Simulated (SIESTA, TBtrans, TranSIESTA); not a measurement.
# point contact of two Ag(111) tips, apexes (Ag and Ag) 3.28 Å apart as built, 3 x 3 cell (relaxed at zero bias, lead layers held): electron transport, part 2 of 2

The experiment to be met: in break junctions of the monovalent metals, Ag among them, the last plateau before tunnelling lies close to 1 G0 and is taken as a one-atom contact (Quantum properties of atomic-sized conductors (review, 2002), arXiv cond-mat/0208239). A study of how the conductance of point contact of two Ag(111) tips, apexes (Ag and Ag) 3.28 Å apart as built, 3 x 3 cell (relaxed at zero bias, lead layers held) changes with the level of theory. The current runs along the third cell vector; the first and last atoms are layers of the leads.

SIESTA 5.4.2, TBtrans 5.4.2 and TranSIESTA 5.4.2; PBE, numerical atomic orbitals (SZP), PseudoDojo norm-conserving files converted to PSML; other levels are named step by step (the session's first sound run).

So far, transmission at the Fermi level: step 5 (transmission at zero bias, case PBE, SZP, periodic) 0.554. Also open channels of the lead: step 5 7.69.

## (7) T(E) at 0 V, case basis SZ

This step: PBE, numerical atomic orbitals (SZ), PseudoDojo norm-conserving files converted to PSML; Hamiltonian of the periodic cell between leads' self-energies (TBtrans 5.4.2).

Contents of TBT.fdf:

```
TS.Voltage 0 eV
TBT.HS DEV.TSHS
%block TBT.k
  4 0 0 0.0
  0 4 0 0.0
  0 0 1 0.0
%endblock TBT.k
%block TBT.Contour.line
  from -1.02 eV to 1.02 eV
  delta 0.04 eV
  method mid-rule
%endblock TBT.Contour.line
TBT.T.Bulk true
TBT.DOS.Gf true
TBT.T.Eig 5
TBT.Elecs.Eta 0.0001 eV
%include DEV.fdf
```

Run with:

```bash
OMP_NUM_THREADS=1 mpirun -n 8 tbtrans TBT.fdf > sz.tbt0.out
```

It took 4 min on 8 MPI ranks of Arm Neoverse N1, shared host; peak memory 0.56 GiB.

One spin. Table of transmission by energy, zero at the Fermi level:

```
energy (eV)  transmission
     -1.000         0.278
     -0.920         0.287
     -0.880         0.291
     -0.800         0.299
     -0.720         0.307
     -0.640         0.314
     -0.600         0.317
     -0.520         0.323
     -0.440         0.329
     -0.360         0.335
     -0.320         0.338
     -0.240         0.343
     -0.160         0.347
     -0.120         0.349
     -0.040         0.352
      0.000         0.354
      0.040         0.356
      0.120         0.358
      0.160         0.360
      0.240         0.362
      0.320         0.365
      0.360         0.366
      0.440         0.368
      0.520         0.370
      0.600         0.372
      0.640         0.373
      0.720         0.376
      0.800         0.379
      0.880         0.382
      0.920         0.383
      1.000         0.387
```

The conductance is 0.354 G0, 0.64 times that of the case PBE, SZP, periodic. At the Fermi level one eigenchannel carries it, with T = 0.35 (means over the transverse mesh). By hand: Mott's formula S = −(π²k²T/3e) d ln T/dE has the factor 7.33 µV/K × eV at 300 K; T(−0.05 eV) = 0.3519 and T(+0.05 eV) = 0.3559 give a slope of 0.113 per eV and S ≈ -0.826 µV/K, against -0.829 from the full integral.

## (8) Self-consistent junction, 0 V, case basis DZP

This step: PBE, numerical atomic orbitals (DZP), PseudoDojo norm-conserving files converted to PSML; periodic run of the junction (SIESTA 5.4.2).

Changed here: basis DZP. A smaller basis is cheaper as a rule and a larger one more complete; the conductance shows what that is worth. The electrode was run again at this level first.

Contents of DEV.fdf:

```
SystemLabel DEV
NumberOfAtoms 71
NumberOfSpecies 1
%block ChemicalSpeciesLabel
  1 47 Ag
%endblock ChemicalSpeciesLabel
LatticeConstant 1.0 Ang
%block LatticeVectors
  8.803479 0.000000 0.000000
  4.401740 7.624037 0.000000
  0.000000 0.000000 27.000436
%endblock LatticeVectors
AtomicCoordinatesFormat Ang
%block AtomicCoordinatesAndAtomicSpecies
  0.000000 0.000000 1.198002 1
  1.467247 2.541346 1.198002 1
  2.934493 5.082691 1.198002 1
  2.934493 0.000000 1.198002 1
  4.401740 2.541346 1.198002 1
  5.868986 5.082691 1.198002 1
  5.868986 0.000000 1.198002 1
  7.336233 2.541346 1.198002 1
  8.803479 5.082691 1.198002 1
  1.467247 0.847115 3.594005 1
  2.934493 3.388461 3.594005 1
  4.401740 5.929806 3.594005 1
  4.401740 0.847115 3.594005 1
  5.868986 3.388461 3.594005 1
  7.336233 5.929806 3.594005 1
  7.336233 0.847115 3.594005 1
  8.803479 3.388461 3.594005 1
  10.270726 5.929806 3.594005 1
  2.934493 1.694230 5.990009 1
  4.401740 4.235576 5.990009 1
  5.868986 6.776922 5.990009 1
  5.868986 1.694230 5.990009 1
  7.336233 4.235576 5.990009 1
  8.803479 6.776922 5.990009 1
  8.803479 1.694230 5.990009 1
  10.270726 4.235576 5.990009 1
  11.737973 6.776922 5.990009 1
  4.462582 2.576470 8.179332 1
  7.288700 2.574923 8.178274 1
  5.874298 5.024735 8.178274 1
  5.876087 3.392560 10.374734 1
  5.869605 3.388819 14.211002 1
  4.462414 2.576376 16.420628 1
  7.277431 2.573133 16.420408 1
  5.867115 5.015874 16.420408 1
  2.934493 1.694230 18.614423 1
  4.401740 4.235576 18.614423 1
  5.868986 6.776922 18.614423 1
  5.868986 1.694230 18.614423 1
  7.336233 4.235576 18.614423 1
  8.803479 6.776922 18.614423 1
  8.803479 1.694230 18.614423 1
  10.270726 4.235576 18.614423 1
  11.737973 6.776922 18.614423 1
  0.000000 0.000000 21.010427 1
  1.467247 2.541346 21.010427 1
  2.934493 5.082691 21.010427 1
  2.934493 0.000000 21.010427 1
  4.401740 2.541346 21.010427 1
  5.868986 5.082691 21.010427 1
  5.868986 0.000000 21.010427 1
  7.336233 2.541346 21.010427 1
  8.803479 5.082691 21.010427 1
  1.467247 0.847115 23.406430 1
  2.934493 3.388461 23.406430 1
  4.401740 5.929806 23.406430 1
  4.401740 0.847115 23.406430 1
  5.868986 3.388461 23.406430 1
  7.336233 5.929806 23.406430 1
  7.336233 0.847115 23.406430 1
  8.803479 3.388461 23.406430 1
  10.270726 5.929806 23.406430 1
  2.934493 1.694230 25.802434 1
  4.401740 4.235576 25.802434 1
  5.868986 6.776922 25.802434 1
  5.868986 1.694230 25.802434 1
  7.336233 4.235576 25.802434 1
  8.803479 6.776922 25.802434 1
  8.803479 1.694230 25.802434 1
  10.270726 4.235576 25.802434 1
  11.737973 6.776922 25.802434 1
%endblock AtomicCoordinatesAndAtomicSpecies
XC.Functional GGA
XC.Authors PBE
PAO.BasisSize DZP
PAO.EnergyShift 0.01 Ry
PAO.SplitNorm 0.15
Mesh.Cutoff 300 Ry
ElectronicTemperature 300 K
Spin non-polarized
MaxSCFIterations 200
SCF.MustConverge true
SCF.DM.Tolerance 0.0001
SCF.H.Tolerance 0.001 eV
SCF.Mixer.Method Pulay
SCF.Mixer.Weight 0.05
SCF.Mixer.History 10
WriteMullikenPop 1
%block kgrid.MonkhorstPack
  4 0 0 0.0
  0 4 0 0.0
  0 0 2 0.0
%endblock kgrid.MonkhorstPack
%block TS.Elecs
  Left
  Right
%endblock TS.Elecs
%block TS.Elec.Left
  HS ELEC.TSHS
  chemical-potential Left
  semi-inf-direction -A3
  electrode-position 1
  bulk false
  Eta 0.0001 eV
  Out-of-core true
  tbt.Out-of-core false
%endblock TS.Elec.Left
%block TS.Elec.Right
  HS ELEC.TSHS
  chemical-potential Right
  semi-inf-direction +A3
  electrode-position end -1
  bulk false
  Eta 0.0001 eV
  Out-of-core true
  tbt.Out-of-core false
%endblock TS.Elec.Right
%block TS.ChemPots
  Left
  Right
%endblock TS.ChemPots
%block TS.ChemPot.Left
  mu V/2
  contour.eq
    begin
      C-Left
      T-Left
    end
%endblock TS.ChemPot.Left
%block TS.Contour.C-Left
  part circle
  from -110.0 eV + V/2 to -10 kT + V/2
  points 40
  method g-legendre
%endblock TS.Contour.C-Left
%block TS.Contour.T-Left
  part tail
  from prev to inf
  points 10
  method g-fermi
%endblock TS.Contour.T-Left
%block TS.ChemPot.Right
  mu -V/2
  contour.eq
    begin
      C-Right
      T-Right
    end
%endblock TS.ChemPot.Right
%block TS.Contour.C-Right
  part circle
  from -110.0 eV - V/2 to -10 kT - V/2
  points 40
  method g-legendre
%endblock TS.Contour.C-Right
%block TS.Contour.T-Right
  part tail
  from prev to inf
  points 10
  method g-fermi
%endblock TS.Contour.T-Right
TS.Elecs.Neglect.Principal true
TS.Contours.Eq.Pole 2.5 eV
%block TS.Contours.nEq
  neq
%endblock TS.Contours.nEq
%block TS.Contour.nEq.neq
  part line
  from -|V|/2 - 5 kT to |V|/2 + 5 kT
  delta 0.02 eV
  method mid-rule
%endblock TS.Contour.nEq.neq
SaveElectrostaticPotential true
DM.UseSaveDM true
SolutionMethod diagon
TS.HS.Save true
```

Run with:

```bash
OMP_NUM_THREADS=1 mpirun -n 8 siesta DEV.fdf > dzp.scf0.out
```

It took 31 min on 8 MPI ranks; peak memory 2.2 GiB.

The largest force on an atom between the electrode layers is 0.49 eV/Å; atoms there that the relaxation held count too.

## (9) T(E) at 0 V, case basis DZP

This step: PBE, numerical atomic orbitals (DZP), PseudoDojo norm-conserving files converted to PSML; Hamiltonian of the periodic cell between leads' self-energies (TBtrans 5.4.2).

TBT.fdf is that of step 7.

Run with:

```bash
OMP_NUM_THREADS=1 mpirun -n 8 tbtrans TBT.fdf > dzp.tbt0.out
```

It took 25 min on 8 MPI ranks; peak memory 1.3 GiB.

One spin. The transmission by energy, zero at the Fermi level:

```
energy (eV)  transmission
     -1.000         0.174
     -0.920         0.196
     -0.800         0.233
     -0.720         0.260
     -0.600         0.307
     -0.520         0.346
     -0.440         0.394
     -0.320         0.473
     -0.240         0.467
     -0.160         0.555
     -0.040         0.555
      0.000         0.574
      0.040         0.592
      0.160         0.647
      0.240         0.686
      0.320         0.449
      0.440         0.451
      0.520         0.467
      0.600         0.485
      0.720         0.512
      0.800         0.531
      0.920         0.556
      1.000         0.568
```

The conductance is 0.574 G0, 3.3 % over that of the case PBE, SZP, periodic. At the Fermi level one eigenchannel carries it, with T = 0.57 (means over the transverse mesh).

## (10) Self-consistent junction, 0 V, case functional LDA

This step: LDA, numerical atomic orbitals (SZP), PseudoDojo norm-conserving files converted to PSML; periodic run of the junction (SIESTA 5.4.2).

Changed here: functional LDA. The functional moves the levels of the channel against the Fermi level. The electrode was run again at this level first.

DEV.fdf: that of step 8 with these lines changed.

```diff
@@ -86,5 +86,5 @@
 %endblock AtomicCoordinatesAndAtomicSpecies
-XC.Functional GGA
-XC.Authors PBE
-PAO.BasisSize DZP
+XC.Functional LDA
+XC.Authors PW92
+PAO.BasisSize SZP
 PAO.EnergyShift 0.01 Ry
```

Run with:

```bash
OMP_NUM_THREADS=1 mpirun -n 8 siesta DEV.fdf > lda.scf0.out
```

It took 11 min on 8 MPI ranks; peak memory 1.9 GiB.

The largest force on an atom between the electrode layers is 0.88 eV/Å; atoms there that the relaxation held count too.

## (11) Transmission at zero bias, case functional LDA

This step: LDA, numerical atomic orbitals (SZP), PseudoDojo norm-conserving files converted to PSML; Hamiltonian of the periodic cell between leads' self-energies (TBtrans 5.4.2).

TBT.fdf is that of step 9.

Run with:

```bash
OMP_NUM_THREADS=1 mpirun -n 8 tbtrans TBT.fdf > lda.tbt0.out
```

It took 8.3 min on 8 MPI ranks; peak memory 0.8 GiB.

One spin. Table of transmission by energy, zero at the Fermi level:

```
energy (eV)  transmission
     -1.000         0.161
     -0.920         0.181
     -0.880         0.192
     -0.800         0.216
     -0.720         0.242
     -0.640         0.270
     -0.600         0.286
     -0.520         0.323
     -0.440         0.368
     -0.360         0.414
     -0.320         0.442
     -0.240         0.491
     -0.160         0.485
     -0.120         0.538
     -0.040         0.527
      0.000         0.544
      0.040         0.562
      0.120         0.596
      0.160         0.613
      0.240         0.646
      0.280         0.663
      0.320         0.501
      0.360         0.446
      0.440         0.446
      0.520         0.462
      0.600         0.482
      0.640         0.492
      0.720         0.513
      0.800         0.535
      0.880         0.556
      0.920         0.567
      1.000         0.586
```

The conductance is 0.545 G0, 1.8 % under that of the case PBE, SZP, periodic. At the Fermi level one eigenchannel carries it, with T = 0.54 (means over the transverse mesh).

## (12) T(E) at 0 V, case transverse k mesh 1×1

This step: PBE, numerical atomic orbitals (SZP), PseudoDojo norm-conserving files converted to PSML; Hamiltonian of the periodic cell between leads' self-energies (TBtrans 5.4.2).

Changed here: transverse k mesh 1×1. Tunnelling and scattering vary across the zone, so the transverse mesh is tested.

TBT.fdf: that of step 11 with these lines changed.

```diff
@@ -3,4 +3,4 @@
 %block TBT.k
-  4 0 0 0.0
-  0 4 0 0.0
+  1 0 0 0.0
+  0 1 0 0.0
   0 0 1 0.0
```

Run with:

```bash
OMP_NUM_THREADS=1 mpirun -n 8 tbtrans TBT.fdf > gamma.tbt0.out
```

Wall time 51 s (8 MPI ranks); peak memory 0.81 GiB.

One spin. Table of transmission by energy, zero at the Fermi level:

```
energy (eV)  transmission
     -1.000         0.200
     -0.920         0.235
     -0.800         0.300
     -0.720         0.353
     -0.600         0.451
     -0.520         0.534
     -0.440         0.636
     -0.320         0.839
     -0.240         0.991
     -0.160         0.204
     -0.120         0.912
     -0.040        0.0464
      0.000        0.0348
      0.040        0.0330
      0.160        0.0398
      0.240        0.0477
      0.320        0.0576
      0.440        0.0764
      0.520        0.0926
      0.600         0.113
      0.720         0.153
      0.800         0.189
      0.920         0.262
      1.000         0.329
```

The conductance is 0.0552 G0, 0.099 times that of the case PBE, SZP, periodic. That is a thermal mean; T at the Fermi level itself gives 0.0348 G0, and T(E) is not smooth near it. The largest eigenchannels at the Fermi level pass 0.034, 4.7e-4 and 4.6e-4.

## (13) The junction at zero bias

This step: PBE, numerical atomic orbitals (SZP), PseudoDojo norm-conserving files converted to PSML; open system by non-equilibrium Green functions (TranSIESTA 5.4.2).

Changed here: open boundaries. A periodic run needs no contour and no self-energies in its cycle; at zero bias it agrees with the open one where the leads screen well.

DEV.fdf: that of step 10 with these lines changed.

```diff
@@ -86,4 +86,4 @@
 %endblock AtomicCoordinatesAndAtomicSpecies
-XC.Functional LDA
-XC.Authors PW92
+XC.Functional GGA
+XC.Authors PBE
 PAO.BasisSize SZP
@@ -96,4 +96,6 @@
 SCF.MustConverge true
-SCF.DM.Tolerance 0.0001
-SCF.H.Tolerance 0.001 eV
+SCF.DM.Tolerance 0.002
+SCF.H.Tolerance 0.03 eV
+TS.SCF.DM.Tolerance 0.0001
+TS.SCF.H.Tolerance 2.205e-04 Ry
 SCF.Mixer.Method Pulay
@@ -188,3 +190,5 @@
 DM.UseSaveDM true
-SolutionMethod diagon
-TS.HS.Save true
+SolutionMethod transiesta
+TS.Voltage 0 eV
+TS.SCF.dQ.Converge false
+TS.Contours.nEq.Eta 0.005 eV
```

Run with:

```bash
OMP_NUM_THREADS=1 mpirun -n 8 siesta DEV.fdf > open.scf0.out
```

It took 1.6 h on 8 MPI ranks; peak memory 2.2 GiB.

The cycle did not settle within its cap; gentler mixing or a higher electronic temperature are the usual first tries.

## (14) Levels compared

This step: transmission of one junction over levels of basis, functional and code, with cost (SIESTA post-processed).

The levels are set side by side. They share one geometry, unless a row names other leads, so they differ by the settings that each row names.

Times from shared hosts. Ladder, by row:

```
                level  program  T at E_F, sum over listed spins  conductance (G0)  r.m.s. of T(E) from the first row  core-minutes, all zero-bias steps
   PBE, SZP, periodic  TBtrans                           0.5538            0.5551                                  0                              173.9
             basis SZ  TBtrans                            0.354            0.3539                             0.1521                              73.35
            basis DZP  TBtrans                           0.5735            0.5737                             0.0307                              483.8
       functional LDA  TBtrans                           0.5442            0.5452                           0.009482                              169.6
transverse k mesh 1×1  TBtrans                           0.0348           0.05519                             0.3647                              109.8
```

1e-10 stands for smaller values and for energies where a level's lead has no channel. Transmission against energy, zero at the Fermi level:

```
energy (eV)  PBE, SZP, periodic  basis SZ  basis DZP  functional LDA  transverse k mesh 1×1
     -1.000               0.165     0.278      0.174           0.161                  0.200
     -0.920               0.186     0.287      0.196           0.181                  0.235
     -0.840               0.209     0.295      0.220           0.204                  0.277
     -0.760               0.235     0.303      0.246           0.228                  0.325
     -0.680               0.262     0.310      0.275           0.256                  0.383
     -0.600               0.293     0.317      0.307           0.286                  0.451
     -0.520               0.331     0.323      0.346           0.323                  0.534
     -0.440               0.377     0.329      0.394           0.368                  0.636
     -0.360               0.424     0.335      0.447           0.414                  0.764
     -0.280               0.476     0.340      0.496           0.467                  0.920
     -0.200               0.512     0.345      0.486           0.474                  0.868
     -0.120               0.554     0.349      0.521           0.538                  0.912
     -0.040               0.537     0.352      0.555           0.527                 0.0464
      0.000               0.554     0.354      0.574           0.544                 0.0348
      0.040               0.571     0.356      0.592           0.562                 0.0330
      0.120               0.606     0.358      0.628           0.596                 0.0366
      0.200               0.639     0.361      0.665           0.630                 0.0435
      0.280               0.672     0.363      0.508           0.663                 0.0524
      0.360               0.456     0.366      0.442           0.446                 0.0632
      0.440               0.453     0.368      0.451           0.446                 0.0764
      0.520               0.468     0.370      0.467           0.462                 0.0926
      0.600               0.487     0.372      0.485           0.482                  0.113
      0.680               0.507     0.374      0.503           0.502                  0.138
      0.760               0.527     0.377      0.521           0.524                  0.170
      0.840               0.548     0.380      0.539           0.545                  0.210
      0.920               0.567     0.383      0.556           0.567                  0.262
      1.000               0.585     0.387      0.568           0.586                  0.329
```

## (15) What came out

```yaml
conductance_pbe_szp_periodic: 0.555 G₀
conductance_basis_sz: 0.354 G₀
conductance_basis_dzp: 0.574 G₀
conductance_functional_lda: 0.545 G₀
conductance_transverse_k_mesh_1x1: 0.0552 G₀
largest_force_component_left_on_a_free_atom_in_the_relaxation_shown_at_its_settings: 0.0376 eV/Å
```

**Reading.** With T(E) at one k-point, a test of sampling and no level, the conductance is 0.0552 G0. The conductance is 0.574 G0 by basis DZP and spans 0.354 (basis SZ) to 0.574 G0 (basis DZP) over the 4 levels of the ladder counted here; side tests aren't counted. So the choice matters moderately. Against the experiment, the case PBE, SZP, periodic gives 0.555 G0, which is lower; 0 of the 5 cases fall between 0.9 and 1.05 G0. A histogram averages over many geometries, of which this is one. Among rungs that give a conductance the cost spans 73 to 484 core-minutes on shared hosts, where costs within about 30 % count as alike and the number of cycles enters too; among the ladder's rungs the cheapest within 10 % of the conductance by PBE, SZP, periodic is functional LDA or PBE, SZP, periodic, a match at the Fermi level that need not hold over the whole curve. The lower face lies in the electrode layer itself, so the junction's own Hamiltonian is kept there and the leads enter by their self-energies alone. In the case transverse k mesh 1×1 T(E) doesn't run one way near the Fermi level; it lies from 0.033 to 0.13 within 0.08 eV. T(E) is not on one transverse mesh throughout (4×4 and 1×1), so differences between cases hold the meshes' errors too. After the relaxation the apexes stand 3.84 Å apart. Of the session's 19 records, 6 are not shown: repeated electrode runs and relaxations, cycles of the same form as earlier ones, some side tests of settings, or summaries that rest on unsound runs.

[Logs are printed without paths, hosts, clocks, repeated set-up lines and the standing remarks that a program may print on its own settings, such as how far it seeks lower states.]

[Hosts, paths, dates, database ids (printed as entryN), source tags and the programs' standing remarks are cut or masked in the printed files.]
